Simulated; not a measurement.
# Magnetic state of Mn3ZnC from several starts, part 2 of 2

A self-consistent run ends on one state, which hangs on the start. Several orders of Mn3ZnC are therefore started and their energies compared.

Plane-wave spin-polarised DFT; first run at PBEsol; each input names its own settings.

So far, largest site moment (μB): step 2 (run 1 (ferro +++)) 1.95; step 3 (order 2, typed as ferri ++−) 2.01; step 4 (order 3, typed as antiferro q=(0,0,1/2) +−+−+−) 1.82; step 5 (start 4: antiferro q=(0,0,1/2) +−+−−+) 1.98.

## 6. Order 5, typed as antiferro q=(0,1/2,1/2) +−+−+−

Level of this step: PBEsol; plane-wave spin-polarised DFT, collinear, default PAW files, self-consistent single point.

A self-consistent run from these starting moments shows which magnetic state they lead to.

This order needs a doubled cell of 10 atoms.

This run holds the same structure in another cell (b 3.876 → 7.751 Å, c 7.751 → 5.481 Å, α 90.0 → 45.0°).

Input file input.yaml:

```yaml
crystal:
  lattice:
    - [3.875537, 0.0, 0.0]
    - [0.0, 7.751074, 0.0]
    - [0.0, 3.875537, 3.875537]
  atoms:
    - { symbol: Mn, position: [0.0, 0.0, 0.5], spin: 3.5 }
    - { symbol: Mn, position: [0.0, 0.5, 0.5], spin: -3.5 }
    - { symbol: Mn, position: [0.5, 0.25, 0.0], spin: 3.5 }
    - { symbol: Mn, position: [0.5, 0.75, 0.0], spin: -3.5 }
    - { symbol: Mn, position: [0.5, 0.75, 0.5], spin: 3.5 }
    - { symbol: Mn, position: [0.5, 0.25, 0.5], spin: -3.5 }
    - { symbol: Zn, position: [0.0, 0.0, 0.0] }
    - { symbol: Zn, position: [0.0, 0.5, 0.0] }
    - { symbol: C, position: [0.5, 0.0, 0.5] }
    - { symbol: C, position: [0.5, 0.5, 0.5] }
magnetization:
  spin_polarized: true
kpoints:
  mp_grid: { grid: [10, 5, 10] }
hamiltonian:
  xc: pbesol
scf:
  occupations: { method: fermi_dirac, width: 0.15 }
  lower_state_search: "off"
checkpoint:
  write: ground.run
  compress: false
  write_wavefunctions: false
  write_every: 100000
```

The run is started by

```bash
> dft run input.yaml --threads 4 --pin off --max-ram 15360MiB --backend cpu --events-out ev --progress --plain --runs-dir out
```

Numbers of over 12 decimals in the logs are rounded to 6 here.

Log:

```text
[...]
Crystal: 10 atoms, lattice volume = 116.419 Å³
Basis set: ecut = 420 eV, 2273 PW (Γ)
Bands: 87, of which v1, the nominal top of the filled ones, is band 61 counted from 1 (60 counted from 0)
Symmetry: 4 space group operations
[...]
k-points: 108 of 500 (time reversal used)
[...]
Starting moments: Σ|m| = 21 μB on 6 of 10 sites
[...]
Free energy (F): -30267.951866 eV
[...]
Internal energy: -30267.249532 eV  (E = F + TS)
E sigma→0 (E₀):  -30267.600699 eV
Entropy (-TS):   -0.702334 eV (-70.233 meV/atom)
Fermi energy:    14.966567 eV
[...]
[key lines of the parts left out:]
SCF converged after 16 iterations
Magnetization: 0.0000 μB (61.0000 up, 61.0000 down)
```

The job ended after 52 s (4 threads of Arm Neoverse V2, shared host; peak memory 1.4 GiB).

The run ends antiferromagnetic, with moments up to 2.11 μB, 19.5 meV an atom above the first run in free energy.

## 7. Start 6: antiferro q=(1/2,1/2,1/2) +−+−+−

This order needs a doubled cell of 10 atoms.

This run holds the same structure in another cell (a 3.876 → 7.751 Å, b 7.751 → 5.481 Å, α 45.0 → 60.0°, β 90.0 → 45.0°, γ 90.0 → 45.0°).

input.yaml, the sections that differ from step 6:

```yaml
crystal:
  lattice:
    - [7.751074, 0.0, 0.0]
    - [3.875537, 3.875537, 0.0]
    - [3.875537, 0.0, 3.875537]
  atoms:
    - { symbol: Mn, position: [0.5, 0.5, 0.5], spin: 3.5 }
    - { symbol: Mn, position: [0.0, 0.5, 0.5], spin: -3.5 }
    - { symbol: Mn, position: [0.0, 0.5, 0.0], spin: 3.5 }
    - { symbol: Mn, position: [0.5, 0.5, 0.0], spin: -3.5 }
    - { symbol: Mn, position: [0.0, 0.0, 0.5], spin: 3.5 }
    - { symbol: Mn, position: [0.5, 0.0, 0.5], spin: -3.5 }
    - { symbol: Zn, position: [0.0, 0.0, 0.0] }
    - { symbol: Zn, position: [0.5, 0.0, 0.0] }
    - { symbol: C, position: [0.75, 0.5, 0.5] }
    - { symbol: C, position: [0.25, 0.5, 0.5] }
kpoints:
  mp_grid: { grid: [5, 10, 10] }
# magnetization, hamiltonian, scf, checkpoint: as in step 6
```

Log:

```text
[...]
Crystal: 10 atoms, lattice volume = 116.419 Å³
Basis set: ecut = 420 eV, 2229 PW (Γ)
Bands: 87, of which v1, the nominal top of the filled ones, is band 61 counted from 1 (60 counted from 0)
Symmetry: 12 space group operations
[...]
k-points: 58 of 500
[...]
Starting moments: Σ|m| = 21 μB on 6 of 10 sites
[...]
Free energy (F): -30267.928721 eV
[...]
Internal energy: -30267.159996 eV  (E = F + TS)
E sigma→0 (E₀):  -30267.544358 eV
Entropy (-TS):   -0.768725 eV (-76.872 meV/atom)
Fermi energy:    14.941830 eV
[...]
[key lines of the parts left out:]
SCF converged after 13 iterations
Magnetization: 0.0000 μB (61.0000 up, 61.0000 down)
```

It took 11 s on 4 threads; peak memory 1 GiB.

The run ends antiferromagnetic, with moments up to 1.66 μB, 21.8 meV an atom above the first run in free energy.

## 8. The states side by side

Lowest of the starts tried; no proof of the ground state. Ranking, by row:

```
                     typed order        final state  order kept  energy over the lowest (meV an atom)  energy (meV a magnetic atom)  largest moment (μB)  net moment (μB a cell)  atoms
                       ferro +++      ferromagnetic         yes                                     0                             0                 1.95                   6.511      5
  antiferro q=(0,1/2,1/2) +-+-+-  antiferromagnetic         yes                                 19.53                         32.55                2.111                       0     10
    antiferro q=(0,0,1/2) +-+-+-  antiferromagnetic         yes                                 20.53                         34.22                1.823                       0     10
    antiferro q=(0,0,1/2) +-+--+  antiferromagnetic         yes                                 20.97                         34.95                1.983                       0     10
antiferro q=(1/2,1/2,1/2) +-+-+-  antiferromagnetic         yes                                 21.84                         36.41                1.665                       0     10
                       ferri ++-      ferrimagnetic         yes                                 32.13                         53.55                2.006                   1.085      5
```

## 9. Do the couplings give these energies?

Couplings from a run on the lowest state (constrained moments), the nearest shells, then any above a tenth of the largest J:

```
 pair  distance (Å)  mean J (meV)  range within the shell (meV)
Mn–Mn          2.74         -5.20                             0
Mn–Mn          3.88         -6.44                           3.9
Mn–Mn          4.75          2.51                             0
Mn–Mn          5.48          2.21                           4.4
Mn–Mn          6.13         0.806                             0
Mn–Mn          6.71        -0.119                             0
Mn–Mn          7.25        -0.136                             0
Mn–Mn          7.75       -0.0168                          0.82
```

With E = −Σ J e·e over ordered pairs, summed pair by pair out to 8.22 Å, the orders cost (meV a magnetic atom):

```
                     typed order  self-consistent  from the couplings
                       ferro +++              0.0                 0.0
  antiferro q=(0,1/2,1/2) +-+-+-             32.6               -10.1
    antiferro q=(0,0,1/2) +-+-+-             34.2                35.6
    antiferro q=(0,0,1/2) +-+--+             35.0                -8.1
antiferro q=(1/2,1/2,1/2) +-+-+-             36.4               -73.2
                       ferri ++-             53.6                 8.1
```

## 10. What came out

```yaml
lowest_state_found: ferromagnetic (typed ferro +++)
largest_site_moment_in_that_state: 1.95 μB
net_moment_a_cell_in_that_state: 6.51 μB
next_state: antiferromagnetic, 32.6 meV a magnetic atom higher
```

What this shows: Of the runs that finished, the ferromagnetic state from the start «ferro +++» lies lowest, with moments up to 1.95 μB, 33 meV a magnetic atom below the next, an antiferromagnetic state. A coupling run on the lowest state with moments reads a negative rotation (-218 meV a cell at q = (-0.50, -0.50, -0.50) of its cell, a point of a coarse mesh), so another order, collinear or not, may lie lower; for orders in the ranking the self-consistent energies outweigh this reading. The couplings rank the orders otherwise than the self-consistent runs; why was not tested. These are free energies at a smearing of 0.15 eV; extrapolated to zero width the step to the next state is 39.9 meV a magnetic atom.

To bear in mind: Only free energies at a smearing of 0.15 eV are compared; with states at the Fermi level the differences shift at zero width. Only 6 distinct collinear end states were compared; further patterns, canted and longer-period orders are not in the ranking. The cell is a computed entry of a database, at its computed volume; whether it is the phase that this substance takes at low temperature was not checked, so the results belong to this structure alone. The program's own search for lower states was off in the run that this rests on.

[Logs and program files are shortened in this print: banners, set-up blocks, solver, clock and traceback lines can be left out without a mark of their own.]

[Logs are printed without paths, hosts, clocks, repeated set-up lines and the standing remarks that a program may print on its own settings, such as how far it seeks lower states.]

[Hosts, paths, dates, database ids (printed as entryN), source tags and the programs' standing remarks are cut or masked in the printed files.]

[Where a cell is said to come from a database of computed structures, the database is the Materials Project.]
